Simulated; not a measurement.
# I-4 (COD entry) Al2CdS4, size series (56 atoms): support functions against a reference, part 3 of 3

Wanted: errors and times of a linear-scaling basis for I-4 (COD entry) Al2CdS4, size series (56 atoms). A setting counts as converged where the r.m.s. difference of forces stays under 1 % of the r.m.s. force.

Kohn-Sham DFT, PBE, PAW (set soft_2), plane waves.

The cell: 16 Al, 8 Cd and 32 S. Sampling is at Γ alone, for a cell whose shortest periodic width is 10 Å.

So far. Step 12 (Support functions medium, spacing 0.183 Å): Forces differ from the reference by 0.2 meV/Å r.m.s., 0.017 % of their size, well within a tolerance of 1 %. It took 7.0 times the reference's time (shared host, so rough). The two runs also began from different starting densities, which bears on cycles and time.

### Step 14. What each setting buys

Differences are against the run with plane waves at 750 eV (Kohn-Sham DFT, PBE, PAW (set soft_2), plane waves), whose r.m.s. force component is 1.16 eV/Å. Energies are set beside the reference only for runs with its functional, potentials and electron count. Times are for 4 threads of Intel Xeon Platinum 8488C (Sapphire Rapids), shared host.

```
                                      run  Δ force, r.m.s. (meV/Å)  share of r.m.s. force (%)  Δ energy (meV/atom)  Δ gap (eV)  cycles     time  host memory (GiB)
                                reference                        -                          -                    -           -       7     16 s                2.6
                 support functions medium                    0.208                     0.0179               -0.023      3.0e-4      11     66 s                2.6
                    support functions low                    0.258                     0.0221               -0.023      7.0e-4       9     62 s                2.6
                   support functions high                    0.042                     0.0036              -0.0106           0      15  2.8 min                4.2
support functions medium, spacing 0.411 Å                     68.6                       5.89                 79.3      0.0064      10     40 s                1.5
support functions medium, spacing 0.343 Å                     1.68                      0.144                 1.78      7.0e-4      11     47 s                1.7
support functions medium, spacing 0.297 Å                     1.31                      0.112                0.113           0      11     62 s                2.1
support functions medium, spacing 0.263 Å                    0.269                     0.0231               -0.145      1.0e-4      11     70 s                2.3
support functions medium, spacing 0.206 Å                    0.187                      0.016              -0.0156      2.0e-4      11     87 s                3.0
support functions medium, spacing 0.183 Å                      0.2                     0.0172              -0.0391      3.0e-4      11  1.8 min                4.1
```

### Step 15. The first run in detail

The first run, on the default basis, asked for the full analyses, so its electronic structure is set out here.

Length of the force by element:

```
element  coordination  atoms  mean length of the force (eV/Å)  spread  least  most
     Al           all     16                             1.60    1.01  0.244  4.47
     Cd           all      8                            0.992   0.433  0.531  1.88
      S           all     32                             2.11   0.752  0.532  3.59
```

Löwdin charges by element (they lack the spilled electrons, 0.062 e an atom on average):

```
element  coordination  atoms  mean charge (e)  spread   least    most
     Al           all     16            0.572  0.0214   0.544   0.612
     Cd           all      8             1.35  0.0145    1.33    1.37
      S           all     32           -0.515  0.0295  -0.585  -0.461
```

States in the cell by windows of 1 eV, zero at the Fermi level; the larger projections on atomic orbitals stand beside the total:

```
from (eV)  to (eV)  total   S p  Cd d  Al p  Al s
      -10       -9    4.7   0.4   4.0   0.1   0.1
       -9       -8   75.3   3.7  68.9   0.8   0.5
       -8       -7    0.0   0.0   0.0   0.0   0.0
       -7       -6   17.2  10.0   0.5   1.0   4.6
       -6       -5   19.0  11.3   0.5   1.3   2.9
       -5       -4   31.5  22.2   0.7   4.9   0.9
       -4       -3   42.9  33.5   0.8   5.6   0.8
       -3       -2   46.3  40.3   1.1   2.8   0.1
       -2       -1   34.4  31.5   0.8   0.9   0.1
       -1        0    0.8   0.7   0.0   0.0   0.0
        0        1    0.0   0.0   0.0   0.0   0.0
        1        2   10.6   1.5   0.0   3.4   1.9
        2        3   19.5   4.5   0.0   4.8   5.1
        3        4   37.1   7.5   0.1  12.2   5.5
```

The curve was stored every 0.10 eV, coarse against its broadening of 0.08 eV, so these counts are rough.

Between -26 and -10 eV lie 64 more states.

The stored curve holds about 336 of the 400 electrons; the rest, give or take the few that broadening carries across the Fermi level, lie in deeper levels below its range.

The levels nearest the highest filled one (over half full), pooled over k-points and spins:

```
level less the highest filled one (eV)  occupation
                                -0.393           2
                                -0.386           2
                                -0.328           2
                                -0.184           2
                                -0.161           2
                                     0           2
                                  2.13           0
                                  2.64           0
                                  2.80           0
                                  2.90           0
                                  2.99           0
                                  2.99           0
```

Valence density in the ab plane at fractional z = 0.001, with atoms of Al and Cd within 0.2 Å of it. It is the smooth field of the valence electrons, not physical close to the nuclei.

Values in e/Å³, 13 rows by 16 columns, each cell a mean:
```
 0  0  0  0  0  0  0  0  0  0  0  0  0  0  0  0
 0  0  0  0  0  0  0  0  0  0  0  0  0  0  0  0
 0  0  0  4  7  1  0  0  0  0  0  6  8  1  0  0
 0  0  0  6 12  1  0  0  0  0  0  7  9  1  0  0
 0  0  0  0  0  0  0  0  0  0  0  0  0  0  0  0
 0  0  0  0  0  0  0  0  0  0  0  0  0  0  0  0
 0  0  0  0  0  0  0  0  0  0  0  0  0  0  0  0
 0  0  0  0  0  0  0  0  0  0  0  0  0  0  0  0
 0  0  0  1  2  0  0  0  0  0  0  1  1  0  0  0
 0  0  0 10 14  1  0  0  0  0  0  7 16  2  0  0
 0  0  0  2  3  0  0  0  0  0  0  2  4  1  0  0
 0  0  0  0  0  0  0  0  0  0  0  0  0  0  0  0
 0  0  0  0  0  0  0  0  0  0  0  0  0  0  0  0
```
Columns run along a (11.1 Å), rows up along b (11.1 Å). Atoms in or near the plane, at fractional coordinates: Al at (0.01, 0.00), Cd at (0.25, 0.26), Al at (0.01, 0.50), Cd at (0.25, 0.75), Al at (0.50, 0.01), Cd at (0.76, 0.25), Al at (0.49, 0.50), Cd at (0.75, 0.76).

Electrostatic potential energy in the ab plane at fractional z = 0.001, with atoms of Al and Cd within 0.2 Å of it. With pseudopotentials it is smooth inside the atoms' cores, unlike the true potential.

Ten even steps from '0' (-21 eV) to '9' (10 eV), each cell a mean:
```
4336899999997424336899999999743
3468999999998754468999999999874
8889999999999988888999988999988
9999987667899999999987545789999
9999863102589999999873001379999
9999840000379999999851000169999
9999851000379999999862000379999
9999974224789999999986434689999
9999988778899999999998888999999
6788999999998865678999999999886
3357999999998533347899999999753
6437899999997346536899999998634
4337999999997434336999999998733
3468999999988754468999999999864
7888999989988888889999999999988
9999886556889999999998766789999
9999851001589999999985201378999
9999830000389999999972000058999
9999841001489999999973000158999
9999875335789999999986322478999
9999988888999988899998877888999
6678999999998865578999999999886
3347899999998533336899999999853
6426899999997336525899999999733
```
Columns run along a (11.1 Å; values clipped at the 3rd and 97th percentile), rows up along b (11.1 Å). Atoms in or near the plane, at fractional coordinates: Al at (0.01, 0.00), Cd at (0.25, 0.26), Al at (0.01, 0.50), Cd at (0.25, 0.75), Al at (0.50, 0.01), Cd at (0.76, 0.25), Al at (0.49, 0.50), Cd at (0.75, 0.76).

Mean Löwdin charges: Al +0.57, Cd +1.35, S -0.51 e (they miss 0.87 % of the electrons, so they add up to more than the cell's charge). The largest share in the top eV of filled states is S p (93 % of the projected weight), and in the lowest eV of empty states Al p (38 % of the projected weight).

### Step 16. Local order

Bonds and neighbours are counted at the geometry of the runs.

Density 3.06 g/cm³, 22.82 Å³ an atom.

Pair distribution functions g(r), in bins of 0.2 Å:

```
r (Å)  total   S-S  S-Al  S-Cd  Al-Al  Al-Cd  Cd-Cd
 2.00   0.15  0.00  0.47  0.00   0.00   0.00   0.00
 2.20   1.16  0.00  3.17  0.77   0.00   0.00   0.00
 2.40   3.52  0.00  6.80  7.95   0.00   0.00   0.00
 2.60   0.65  0.00  0.92  2.16   0.00   0.00   0.00
 2.80   0.04  0.00  0.13  0.00   0.00   0.00   0.00
 3.00   0.00  0.00  0.00  0.00   0.00   0.00   0.00
 3.20   0.00  0.00  0.00  0.00   0.00   0.00   0.00
 3.40   0.05  0.16  0.00  0.00   0.00   0.00   0.00
 3.60   1.35  3.01  0.00  0.00   2.41   2.10   0.00
 3.80   2.86  5.14  0.00  0.00   5.21   9.26   0.00
 4.00   1.96  4.19  0.18  0.24   1.00   5.03   0.00
 4.20   0.88  0.46  1.06  1.90   0.23   0.69   0.00
 4.40   1.64  0.00  3.67  2.65   0.00   0.00   0.00
 4.60   1.79  0.00  3.44  4.04   0.00   0.00   0.00
 4.80   0.46  0.00  1.05  0.71   0.00   0.00   0.00
 5.00   0.22  0.32  0.04  0.00   0.00   1.26   0.00
 5.20   0.27  0.67  0.00  0.00   0.00   0.57   0.00
 5.40   0.44  0.72  0.00  0.00   1.35   0.56   2.65
 5.60   0.97  1.37  0.47  0.43   2.27   0.00   5.56
 5.80   1.16  0.18  1.94  2.59   0.47   0.00   0.00
 6.00   1.18  0.00  2.47  2.27   0.00   0.00   0.00
 6.20   0.30  0.18  0.52  0.21   0.41   0.00   0.41
 6.40   0.99  1.59  0.07  0.00   3.74   0.00   6.93
 6.60   1.96  3.48  0.61  0.40   3.72   1.90   4.76
 6.80   1.83  2.76  0.77  0.86   3.21   3.46   0.00
 7.00   0.81  0.62  1.23  0.90   0.49   0.24   0.00
 7.20   0.99  0.04  1.88  2.22   0.08   0.00   0.00
 7.40   0.59  0.54  0.60  0.70   0.00   1.22   0.00
```

Bonds by pair of elements; cutoffs follow the first minimum of g(r), held within bounds set by covalent radii, and pairs that aren't listed don't count as bonded:

```
pair A-B  cutoff (Å)  bonds  mean length (Å)  spread (Å)  shortest (Å)  B about A  A about B
    S-Al        3.01     64             2.36       0.119          2.04          2          4
    S-Cd        2.98     32             2.42       0.078          2.29          1          4
```

How many atoms have how many bonded neighbours:

```
element  mean   3   4
     Al     4   0  16
     Cd     4   0   8
      S     3  32   0
```

Rings of the network by King's shortest-path rule, up to 12 atoms, one path for each pair of neighbours; H, halogens, alkali and alkaline-earth atoms are left out, and the last column divides by all other atoms, bonded or not:

```
ring size (atoms)  rings  per network atom
                6     32             0.571
                8     16             0.286
```

First main peaks of g(r), for some of the pairs, lie near 3.82 Å (S-S), 2.36 Å (S-Al), 2.41 Å (S-Cd), 3.81 Å (Al-Al) and 3.86 Å (Al-Cd). By these cutoffs all Al atoms have 4, all Cd atoms have 4 and all S atoms have 3 bonded neighbours. Rings of 6 atoms are the most common (67 % of those counted); sizes run from 6 to 8.

The surroundings of Cd48, one of the 8 Cd atoms, nearest first, numbered as they follow in the input and with coordinates relative to it.

```
atom      x      y      z  distance (Å)  bonds  Löwdin charge (e)     Fx     Fy  Fz (eV/Å)
Cd48   0.00   0.00   0.00          0.00      4               1.34   0.99  -0.16      -0.79
 S11  -1.47  -1.45   1.13          2.35      3              -0.52  -1.43  -0.80       1.34
 S54   1.44   1.56   1.16          2.42      3              -0.53   1.89   0.01       1.11
 S27  -1.38   1.41  -1.43          2.44      3              -0.53  -0.63   1.91      -0.44
 S42   1.58  -1.34  -1.60          2.62      3              -0.53  -0.15  -1.25       0.35
Al44   2.88   0.01   2.44          3.77      4               0.55  -0.76   0.15       0.54
Al16  -2.79  -0.13   2.59          3.81      4               0.57   1.42   2.34      -1.95
Al29   0.05  -2.79  -2.64          3.84      4               0.56   0.95   1.00      -0.46
```

The column of bonds counts only the pairs S-Al within 3.01 Å, S-Cd within 2.98 Å; other neighbours, such as metal atoms beside each other in a compound, aren't counted, and periodic images can show an atom twice.

### Step 17. Summary of results

```json
{
 "free energy per atom": "-1849.0470 eV/atom",
 "density": "3.063 g/cm³",
 "pressure": "0.8869 GPa",
 "r.m.s. force component": "1.165 eV/Å",
 "gap (highest filled to lowest empty level)": "2.131 eV",
 "wall time of the 11 DFT runs": "12 min"
}
```

In words: Against plane waves at 750 eV, the forces differ by 0.21 meV/Å (0.018 %) with support functions medium, and by 0.042 meV/Å in the closest run (support functions high). At 56 atoms the fastest of the runs at a preset level, support functions low, takes 4.0 times the time of plane waves, in 9 SCF cycles against 7. Differences between support functions and plane waves include what basis error the plane-wave run still has. As the typed spacing goes from 0.183 to 0.411 Å, the force difference goes from 0.2 to 69 meV/Å (not steadily; the least is 0.19 at 0.206 Å), and the time from 1.8 min to 40 s.

Between filled and empty levels lie 2.13 eV at Γ alone; the mesh holds the band edges only if they fold onto it, so the gap at this level can be narrower or closed, while semilocal functionals tend to narrow gaps against experiment. By these cutoffs all Al atoms have 4, all Cd atoms have 4 and all S atoms have 3 bonded neighbours.

What to keep in mind: The geometry starts from published positions, was displaced at random and isn't relaxed at this level: its force components are 1.2 eV/Å r.m.s.

[Logs are printed without paths, hosts, clocks, repeated set-up lines and the standing remarks that a program may print on its own settings, such as how far it seeks lower states.]

[Hosts, paths, dates, database ids (printed as entryN), source tags and the programs' standing remarks are cut or masked in the printed files.]
